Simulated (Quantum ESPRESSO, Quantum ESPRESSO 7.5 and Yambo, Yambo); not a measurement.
# Quasiparticle gap of FeS2 (Marcasite) in Yambo

How does a plane-wave GW calculation on FeS2 (Marcasite) run from the first input to the gap?

Calculated with Quantum ESPRESSO 7.5 and Yambo 5.3.0; PBE and many-body steps on it, plane waves.

The database entry behind the starting cell differs from later determinations by our own check (an axis about 0.6 % short against later determinations), so it need not match the best structure at ambient conditions.

## 1. The starting structure

The structure is orthorhombic, space group Pnnm (No. 58). Conventional cell: a = 4.440 Å, b = 5.390 Å, c = 3.370 Å, α = 90.00°, β = 90.00°, γ = 90.00°. Nearest to Fe lie 6 S at 2.21 to 2.24 Å. Nearest to S lie 3 Fe at 2.21 to 2.24 Å and 1 S at 2.25 Å. Farther neighbours and most contacts between anions are not listed.

The cell and positions come from the Crystallography Open Database and are kept as given unless a step says otherwise.

## 2. Ground state

This step: Quantum ESPRESSO 7.5; DFT, PBE, plane waves, norm-conserving pseudopotentials.

The ground-state density comes first.

File pw.in:

```
&control
  calculation = 'scf'
  prefix = 'x'
  outdir = 'o'
  pseudo_dir = 'pseudo'
/
&system
  ibrav = 0
  nat = 6
  ntyp = 2
  ecutwfc = 82.0
  nbnd = 35
  force_symmorphic = .true.
/
&electrons
  conv_thr = 1e-10
  electron_maxstep = 80
  mixing_beta = 0.5
/
ATOMIC_SPECIES
  Fe 55.845 Fe.upf
  S 32.06 S.upf
CELL_PARAMETERS angstrom
  4.4400000000 0.0000000000 0.0000000000
  0.0000000000 5.3900000000 0.0000000000
  0.0000000000 0.0000000000 3.3700000000
ATOMIC_POSITIONS crystal
  Fe 0.0000000000 0.0000000000 0.0000000000
  Fe 0.5000000000 0.5000000000 0.5000000000
  S 0.2030000000 0.3750000000 0.0000000000
  S 0.2970000000 0.8750000000 0.5000000000
  S 0.7970000000 0.6250000000 0.0000000000
  S 0.7030000000 0.1250000000 0.5000000000
K_POINTS automatic
  6 4 6 0 0 0
```

Command:

```console
$ OMP_NUM_THREADS=1 mpirun -n 16 pw.x -nk 8 -in pw.in > pw.out
```

Log:

```text
Program PWSCF v.7.5 starts

     This program is part of the open-source Quantum ESPRESSO suite
     for quantum simulation of materials; please cite
         "P. Giannozzi et al., J. Phys.:Condens. Matter 21 395502 (2009);
         "P. Giannozzi et al., J. Phys.:Condens. Matter 29 465901 (2017);
         "P. Giannozzi et al., J. Chem. Phys. 152 154105 (2020);
     in publications or presentations arising from this work. More details at
     Message from routine setup:
     using ibrav=0 with symmetry is DISCOURAGED, use correct ibrav instead

     bravais-lattice index     =            0
     lattice parameter (alat)  =       8.3904  a.u.
     unit-cell volume          =     544.2497 (a.u.)^3
     number of atoms/cell      =            6
     number of atomic types    =            2
     number of electrons       =        56.00
     number of Kohn-Sham states=           35
     kinetic-energy cutoff     =      82.0000  Ry
     charge density cutoff     =     328.0000  Ry
     scf convergence threshold =      1.0E-10
     mixing beta               =       0.5000
     number of iterations used =            8  plain     mixing
     Exchange-correlation= PBE
                           (   1   4   3   4   0   0   0)

     celldm(1)=   8.390384  celldm(2)=   0.000000  celldm(3)=   0.000000
     celldm(4)=   0.000000  celldm(5)=   0.000000  celldm(6)=   0.000000

     crystal axes: (cart. coord. in units of alat)
               a(1) = (   1.000000   0.000000   0.000000 )
               a(2) = (   0.000000   1.213964   0.000000 )
               a(3) = (   0.000000   0.000000   0.759009 )

     reciprocal axes: (cart. coord. in units 2 pi/alat)
               b(1) = (  1.000000  0.000000  0.000000 )
               b(2) = (  0.000000  0.823748  0.000000 )
               b(3) = (  0.000000  0.000000  1.317507 )
     Pseudo is Norm-conserving + core correction, Zval = 16.0
     Generated using ONCVPSP code by D. R. Hamann
     Using radial grid of 1426 points,  6 beta functions with:
     Pseudo is Norm-conserving + core correction, Zval =  6.0
     Generated using ONCVPSP code by D. R. Hamann
     Using radial grid of 1146 points,  6 beta functions with:
     Fe               16.00    55.84500     Fe( 1.00)
     S                 6.00    32.06000     S ( 1.00)

      4 Sym. Ops., with inversion, found

   Cartesian axes

     site n.     atom                  positions (alat units)
         1        Fe     tau(   1) = (   0.0000000   0.0000000   0.0000000  )
         2        Fe     tau(   2) = (   0.5000000   0.6069820   0.3795045  )
         3        S      tau(   3) = (   0.2030000   0.4552365   0.0000000  )
         4        S      tau(   4) = (   0.2970000   1.0622185   0.3795045  )
         5        S      tau(   5) = (   0.7970000   0.7587275   0.0000000  )
         6        S      tau(   6) = (   0.7030000   0.1517455   0.3795045  )

     number of k points=    56
                       cart. coord. in units 2pi/alat
        k(    1) = (   0.0000000   0.0000000   0.0000000), wk =   0.0138889
        k(    2) = (   0.0000000   0.0000000   0.2195846), wk =   0.0277778
        k(    3) = (   0.0000000   0.0000000   0.4391691), wk =   0.0277778
        k(    4) = (   0.0000000   0.0000000  -0.6587537), wk =   0.0138889
        k(    5) = (   0.0000000   0.2059369   0.0000000), wk =   0.0277778
        k(    6) = (   0.0000000   0.2059369   0.2195846), wk =   0.0555556
        k(    7) = (   0.0000000   0.2059369   0.4391691), wk =   0.0555556
        k(    8) = (   0.0000000   0.2059369  -0.6587537), wk =   0.0277778
        k(    9) = (   0.0000000  -0.4118738   0.0000000), wk =   0.0138889
        k(   10) = (   0.0000000  -0.4118738   0.2195846), wk =   0.0277778
     [... 44 further rows ...]
        k(   55) = (  -0.3333333   0.2059369  -0.4391691), wk =   0.0555556
        k(   56) = (  -0.3333333   0.2059369   0.6587537), wk =   0.0277778

     Dense  grid:    54623 G-vectors     FFT dimensions: (  50,  60,  40)

     Initial potential from superposition of free atoms

     starting charge      55.9991, renormalised to      56.0000
     Starting wfcs are   36 randomized atomic wfcs

     per-process dynamical memory:    36.6 Mb

     Self-consistent Calculation

     iteration #  1     ecut=    82.00 Ry     beta= 0.50

     total energy              =    -589.13741738 Ry
     estimated scf accuracy    <       1.31940759 Ry

     iteration #  2     ecut=    82.00 Ry     beta= 0.50

     total energy              =    -588.75180646 Ry
     estimated scf accuracy    <      11.66193619 Ry

     iteration #  3     ecut=    82.00 Ry     beta= 0.50

     total energy              =    -589.84856600 Ry
     estimated scf accuracy    <       0.04227411 Ry

     iteration #  4     ecut=    82.00 Ry     beta= 0.50

     total energy              =    -589.85728473 Ry
     estimated scf accuracy    <       0.06301264 Ry

     iteration #  5     ecut=    82.00 Ry     beta= 0.50

     total energy              =    -589.86103045 Ry
     estimated scf accuracy    <       0.00331999 Ry

     iteration #  6     ecut=    82.00 Ry     beta= 0.50

     total energy              =    -589.86044620 Ry
     estimated scf accuracy    <       0.02019805 Ry

     iteration #  7     ecut=    82.00 Ry     beta= 0.50

     total energy              =    -589.86164645 Ry
     estimated scf accuracy    <       0.00020159 Ry

     iteration #  8     ecut=    82.00 Ry     beta= 0.50

     total energy              =    -589.86168455 Ry
     estimated scf accuracy    <       0.00002041 Ry

     iteration #  9     ecut=    82.00 Ry     beta= 0.50

     total energy              =    -589.86168723 Ry
     estimated scf accuracy    <       0.00000047 Ry

     iteration # 10     ecut=    82.00 Ry     beta= 0.50

     total energy              =    -589.86168755 Ry
     estimated scf accuracy    <       0.00000008 Ry

     iteration # 11     ecut=    82.00 Ry     beta= 0.50

     total energy              =    -589.86168756 Ry
     estimated scf accuracy    <          5.6E-09 Ry

     iteration # 12     ecut=    82.00 Ry     beta= 0.50

     total energy              =    -589.86168757 Ry
     estimated scf accuracy    <          1.8E-09 Ry

     iteration # 13     ecut=    82.00 Ry     beta= 0.50

     total energy              =    -589.86168757 Ry
     estimated scf accuracy    <          1.6E-10 Ry

     iteration # 14     ecut=    82.00 Ry     beta= 0.50

     End of self-consistent calculation

          k = 0.0000 0.0000 0.0000 (  6807 PWs)   bands (ev):

   -73.9049 -73.9046 -40.0984 -40.0975 -39.9713 -39.9712 -39.9165 -39.9156
    -4.1002  -1.6923   0.1407   0.8723   5.0422   6.5173   7.1523   7.7332
     8.5072   8.6394   8.9661   9.1154   9.2920  11.2935  11.3015  11.5892
    11.7616  11.9439  11.9811  12.2306  13.8886  14.1525  15.4082  15.8072
    16.0837  16.4883  18.0454

          k = 0.0000 0.0000 0.2196 (  6801 PWs)   bands (ev):

   -73.9047 -73.9045 -40.0982 -40.0973 -39.9710 -39.9708 -39.9194 -39.9186
    -3.8553  -1.6707   0.2575   0.8970   5.3193   6.5318   7.2036   7.3630
     7.7483   8.4453   8.8085   9.1899   9.6725   9.8278  11.2434  11.6722
    11.7281  11.8364  12.4892  12.5613  14.2018  14.2370  14.9393  15.4619
    15.5975  15.9055  19.0730

          k = 0.0000 0.0000 0.4392 (  6804 PWs)   bands (ev):

   -73.9044 -73.9043 -40.0976 -40.0971 -39.9703 -39.9701 -39.9252 -39.9247
    -3.1918  -1.7943   0.5387   0.9150   5.6726   6.4218   6.7699   7.0382
     7.6602   8.0641   8.1075   8.7090   9.1917  10.3112  11.1920  11.2389
    11.6788  11.8421  12.5269  12.6717  14.0429  14.3544  14.4557  14.8270
    14.9047  15.3971  18.1933

          k = 0.0000 0.0000-0.6588 (  6846 PWs)   bands (ev):

     [... further k-points ...]

     highest occupied, lowest unoccupied level (ev):    12.7309   13.5674

!    total energy              =    -589.86168757 Ry
     estimated scf accuracy    <          1.2E-11 Ry

     The total energy is the sum of the following terms:
     one-electron contribution =    -314.97216512 Ry
     hartree contribution      =     187.86343631 Ry
     xc contribution           =     -96.79270475 Ry
     ewald contribution        =    -365.96025400 Ry

     convergence has been achieved in  14 iterations

     XML data file, charge density, pseudopotentials, collected wavefunctions

=------------------------------------------------------------------------------=
   JOB DONE.
=------------------------------------------------------------------------------=
```

Wall time 31 s (16 MPI ranks of Arm Neoverse V1, shared host); peak memory 1.2 GiB; 7.9 min of CPU time.

This step gave:

```
total energy               : -8025.4771 eV
gap                        : 0.8365 eV
k of the valence top       : 0.3333, 0, 0.1667
k of the conduction bottom : 0, -0.5, -0.5
least direct gap           : 1.128 eV
```

The gap is indirect, with the least direct gap 0.29 eV higher.

## 3. Bands along the symmetry lines

The cheap functional maps the bands first; the places of the edges decide which points the dearer methods must see.

File pw.in:

```
&control
  calculation = 'bands'
  prefix = 'x'
  outdir = 'o'
  pseudo_dir = 'pseudo'
/
&system
  ibrav = 0
  nat = 6
  ntyp = 2
  ecutwfc = 82.0
  nbnd = 34
  force_symmorphic = .true.
/
&electrons
  conv_thr = 1e-9
  electron_maxstep = 80
  diago_full_acc = .true.
  diago_thr_init = 5e-6
/
ATOMIC_SPECIES
  Fe 55.845 Fe.upf
  S 32.06 S.upf
CELL_PARAMETERS angstrom
  4.4400000000 0.0000000000 0.0000000000
  0.0000000000 5.3900000000 0.0000000000
  0.0000000000 0.0000000000 3.3700000000
ATOMIC_POSITIONS crystal
  Fe 0.0000000000 0.0000000000 0.0000000000
  Fe 0.5000000000 0.5000000000 0.5000000000
  S 0.2030000000 0.3750000000 0.0000000000
  S 0.2970000000 0.8750000000 0.5000000000
  S 0.7970000000 0.6250000000 0.0000000000
  S 0.7030000000 0.1250000000 0.5000000000
K_POINTS crystal
  100
  0.00000000 0.00000000 0.00000000 1
  0.06250000 0.00000000 0.00000000 1
  0.12500000 0.00000000 0.00000000 1
  0.18750000 0.00000000 0.00000000 1
  0.25000000 0.00000000 0.00000000 1
  0.31250000 0.00000000 0.00000000 1
  0.37500000 0.00000000 0.00000000 1
  0.43750000 0.00000000 0.00000000 1
  0.50000000 0.00000000 0.00000000 1
  0.50000000 0.06250000 0.00000000 1
  0.50000000 0.12500000 0.00000000 1
  0.50000000 0.18750000 0.00000000 1
  0.50000000 0.25000000 0.00000000 1
  0.50000000 0.31250000 0.00000000 1
  0.50000000 0.37500000 0.00000000 1
  0.50000000 0.43750000 0.00000000 1
  0.50000000 0.50000000 0.00000000 1
  0.43750000 0.50000000 0.00000000 1
  0.37500000 0.50000000 0.00000000 1
  0.31250000 0.50000000 0.00000000 1
  0.25000000 0.50000000 0.00000000 1
  0.18750000 0.50000000 0.00000000 1
  0.12500000 0.50000000 0.00000000 1
  0.06250000 0.50000000 0.00000000 1
  0.00000000 0.50000000 0.00000000 1
  0.00000000 0.43750000 0.00000000 1
  0.00000000 0.37500000 0.00000000 1
  0.00000000 0.31250000 0.00000000 1
  0.00000000 0.25000000 0.00000000 1
  0.00000000 0.18750000 0.00000000 1
  0.00000000 0.12500000 0.00000000 1
  0.00000000 0.06250000 0.00000000 1
  0.00000000 0.00000000 0.00000000 1
  0.00000000 0.00000000 0.06250000 1
  0.00000000 0.00000000 0.12500000 1
  0.00000000 0.00000000 0.18750000 1
  0.00000000 0.00000000 0.25000000 1
  0.00000000 0.00000000 0.31250000 1
  0.00000000 0.00000000 0.37500000 1
  0.00000000 0.00000000 0.43750000 1
  0.00000000 0.00000000 0.50000000 1
  0.06250000 0.00000000 0.50000000 1
  0.12500000 0.00000000 0.50000000 1
  0.18750000 0.00000000 0.50000000 1
  0.25000000 0.00000000 0.50000000 1
  0.31250000 0.00000000 0.50000000 1
  0.37500000 0.00000000 0.50000000 1
  0.43750000 0.00000000 0.50000000 1
  0.50000000 0.00000000 0.50000000 1
  0.50000000 0.06250000 0.50000000 1
  0.50000000 0.12500000 0.50000000 1
  0.50000000 0.18750000 0.50000000 1
  0.50000000 0.25000000 0.50000000 1
  0.50000000 0.31250000 0.50000000 1
  0.50000000 0.37500000 0.50000000 1
  0.50000000 0.43750000 0.50000000 1
  0.50000000 0.50000000 0.50000000 1
  0.43750000 0.50000000 0.50000000 1
  0.37500000 0.50000000 0.50000000 1
  0.31250000 0.50000000 0.50000000 1
  0.25000000 0.50000000 0.50000000 1
  0.18750000 0.50000000 0.50000000 1
  0.12500000 0.50000000 0.50000000 1
  0.06250000 0.50000000 0.50000000 1
  0.00000000 0.50000000 0.50000000 1
  0.00000000 0.43750000 0.50000000 1
  0.00000000 0.37500000 0.50000000 1
  0.00000000 0.31250000 0.50000000 1
  0.00000000 0.25000000 0.50000000 1
  0.00000000 0.18750000 0.50000000 1
  0.00000000 0.12500000 0.50000000 1
  0.00000000 0.06250000 0.50000000 1
  0.00000000 0.00000000 0.50000000 1
  0.50000000 0.00000000 0.00000000 1
  0.50000000 0.00000000 0.06250000 1
  0.50000000 0.00000000 0.12500000 1
  0.50000000 0.00000000 0.18750000 1
  0.50000000 0.00000000 0.25000000 1
  0.50000000 0.00000000 0.31250000 1
  0.50000000 0.00000000 0.37500000 1
  0.50000000 0.00000000 0.43750000 1
  0.50000000 0.00000000 0.50000000 1
  0.00000000 0.50000000 0.00000000 1
  0.00000000 0.50000000 0.06250000 1
  0.00000000 0.50000000 0.12500000 1
  0.00000000 0.50000000 0.18750000 1
  0.00000000 0.50000000 0.25000000 1
  0.00000000 0.50000000 0.31250000 1
  0.00000000 0.50000000 0.37500000 1
  0.00000000 0.50000000 0.43750000 1
  0.00000000 0.50000000 0.50000000 1
  0.50000000 0.50000000 0.00000000 1
  0.50000000 0.50000000 0.06250000 1
  0.50000000 0.50000000 0.12500000 1
  0.50000000 0.50000000 0.18750000 1
  0.50000000 0.50000000 0.25000000 1
  0.50000000 0.50000000 0.31250000 1
  0.50000000 0.50000000 0.37500000 1
  0.50000000 0.50000000 0.43750000 1
  0.50000000 0.50000000 0.50000000 1
```

Command:

```console
$ OMP_NUM_THREADS=1 mpirun -n 16 pw.x -nk 16 -in pw.in > pw.out
```

Log:

```text
[banner, memory and clock lines left out]
Program PWSCF v.7.5 starts

     Atomic positions and unit cell read from directory:
     o/x.save/

     Message from routine setup:
     using ibrav=0 with symmetry is DISCOURAGED, use correct ibrav instead

     G-vector sticks info

     bravais-lattice index     =            0
     lattice parameter (alat)  =       8.3904  a.u.
     unit-cell volume          =     544.2497 (a.u.)^3
     number of atoms/cell      =            6
     number of atomic types    =            2
     number of electrons       =        56.00
     number of Kohn-Sham states=           34
     kinetic-energy cutoff     =      82.0000  Ry
     charge density cutoff     =     328.0000  Ry
     Exchange-correlation= PBE
                           (   1   4   3   4   0   0   0)

     celldm(1)=   8.390384  celldm(2)=   0.000000  celldm(3)=   0.000000
     celldm(4)=   0.000000  celldm(5)=   0.000000  celldm(6)=   0.000000

     crystal axes: (cart. coord. in units of alat)
               a(1) = (   1.000000   0.000000   0.000000 )
               a(2) = (   0.000000   1.213964   0.000000 )
               a(3) = (   0.000000   0.000000   0.759009 )

     reciprocal axes: (cart. coord. in units 2 pi/alat)
               b(1) = (  1.000000  0.000000  0.000000 )
               b(2) = (  0.000000  0.823748  0.000000 )
               b(3) = (  0.000000  0.000000  1.317507 )
     Pseudo is Norm-conserving + core correction, Zval = 16.0
     Generated using ONCVPSP code by D. R. Hamann
     Using radial grid of 1426 points,  6 beta functions with:
     Pseudo is Norm-conserving + core correction, Zval =  6.0
     Generated using ONCVPSP code by D. R. Hamann
     Using radial grid of 1146 points,  6 beta functions with:
     Fe               16.00    55.84500     Fe( 1.00)
     S                 6.00    32.06000     S ( 1.00)

      4 Sym. Ops., with inversion, found

   Cartesian axes

     site n.     atom                  positions (alat units)
         1        Fe     tau(   1) = (   0.0000000   0.0000000   0.0000000  )
         2        Fe     tau(   2) = (   0.5000000   0.6069820   0.3795045  )
         3        S      tau(   3) = (   0.2030000   0.4552365   0.0000000  )
         4        S      tau(   4) = (   0.2970000   1.0622185   0.3795045  )
         5        S      tau(   5) = (   0.7970000   0.7587275   0.0000000  )
         6        S      tau(   6) = (   0.7030000   0.1517455   0.3795045  )

     number of k points=   100

     Number of k-points >= 100: set verbosity='high' to print them.

     Dense  grid:    54623 G-vectors     FFT dimensions: (  50,  60,  40)

     The potential is recalculated from file :
     o/x.save/charge-density

     Starting wfcs are   36 randomized atomic wfcs

     Band Structure Calculation

     End of band structure calculation

     Number of k-points >= 100: set verbosity='high' to print the bands.

     XML data file, pseudopotentials, collected wavefunctions
```

Elapsed: 11 s, on 16 MPI ranks; peak memory 1.3 GiB; 2.9 min of CPU time.

This step gave:

| Item | Value |
| --- | --- |
| gap | 0.7870 eV |
| k of the valence top | 0.4375, 0, 0 |
| k of the conduction bottom | 0, 0.5, 0.5 |
| least direct gap | 1.118 eV |

The gap is 0.787 eV, −0.050 eV from the run before at this level.

Electronic bands along the path, in eV, zero at the top of the highest filled band:

| point | band 25 | band 26 | band 27 | band 28 | band 29 | band 30 | band 31 | band 32 |
| --- | --- | --- | --- | --- | --- | --- | --- | --- |
| Γ | -1.02 | -0.84 | -0.80 | -0.55 | 1.11 | 1.37 | 2.63 | 3.03 |
| halfway | -0.90 | -0.79 | -0.79 | -0.37 | 1.55 | 1.65 | 1.96 | 2.18 |
| X | -0.73 | -0.73 | -0.14 | -0.14 | 1.73 | 1.73 | 1.81 | 1.81 |
| halfway | -0.87 | -0.87 | -0.48 | -0.48 | 1.70 | 1.70 | 1.84 | 1.84 |
| S | -1.20 | -1.20 | -0.97 | -0.97 | 1.33 | 1.33 | 1.92 | 1.92 |
| halfway | -0.89 | -0.89 | -0.51 | -0.51 | 1.40 | 1.40 | 2.34 | 2.34 |
| Y | -0.89 | -0.89 | -0.36 | -0.36 | 1.08 | 1.08 | 2.39 | 2.39 |
| halfway | -1.01 | -0.78 | -0.64 | -0.54 | 1.04 | 1.21 | 2.59 | 2.75 |
| Γ | -1.02 | -0.84 | -0.80 | -0.55 | 1.11 | 1.37 | 2.63 | 3.03 |
| halfway | -1.04 | -1.00 | -0.19 | -0.07 | 1.53 | 1.57 | 1.60 | 2.42 |
| Z | -0.96 | -0.96 | -0.41 | -0.41 | 1.42 | 1.42 | 1.63 | 1.63 |
| halfway | -0.89 | -0.89 | -0.37 | -0.37 | 1.25 | 1.25 | 1.74 | 1.74 |
| U | -0.83 | -0.83 | -0.35 | -0.35 | 1.46 | 1.46 | 1.82 | 1.82 |
| halfway | -0.95 | -0.95 | -0.35 | -0.35 | 1.51 | 1.51 | 1.73 | 1.73 |
| R | -0.67 | -0.67 | -0.37 | -0.37 | 1.53 | 1.53 | 2.04 | 2.04 |
| halfway | -1.14 | -1.14 | -0.38 | -0.38 | 1.15 | 1.15 | 2.21 | 2.21 |
| T | -1.50 | -1.50 | -0.38 | -0.38 | 0.79 | 0.79 | 2.17 | 2.17 |
| halfway | -1.05 | -1.05 | -0.40 | -0.40 | 1.04 | 1.04 | 2.01 | 2.01 |
| Z | -0.96 | -0.96 | -0.41 | -0.41 | 1.42 | 1.42 | 1.63 | 1.63 |
| jump to X | -0.73 | -0.73 | -0.14 | -0.14 | 1.73 | 1.73 | 1.81 | 1.81 |
| halfway | -0.94 | -0.94 | -0.27 | -0.27 | 1.01 | 1.01 | 2.14 | 2.14 |
| U | -0.83 | -0.83 | -0.35 | -0.35 | 1.46 | 1.46 | 1.82 | 1.82 |
| jump to Y | -0.89 | -0.89 | -0.36 | -0.36 | 1.08 | 1.08 | 2.39 | 2.39 |
| halfway | -0.99 | -0.99 | -0.05 | -0.05 | 1.30 | 1.30 | 1.89 | 1.89 |
| T | -1.50 | -1.50 | -0.38 | -0.38 | 0.79 | 0.79 | 2.17 | 2.17 |
| jump to S | -1.20 | -1.20 | -0.97 | -0.97 | 1.33 | 1.33 | 1.92 | 1.92 |

(Continued in part 2 of 3.)

[Paths, hosts, dates, memory and timing lines, banners, echoed tables and standing remarks are left out of the program output.]

[Logs are printed without paths, hosts, clocks, repeated set-up lines and the standing remarks that a program may print on its own settings, such as how far it seeks lower states.]

[Runs of the session that timed out or met a known fault of the program may be left out.]

[Hosts, paths, dates, database ids (printed as entryN), source tags and the programs' standing remarks are cut or masked in the printed files.]
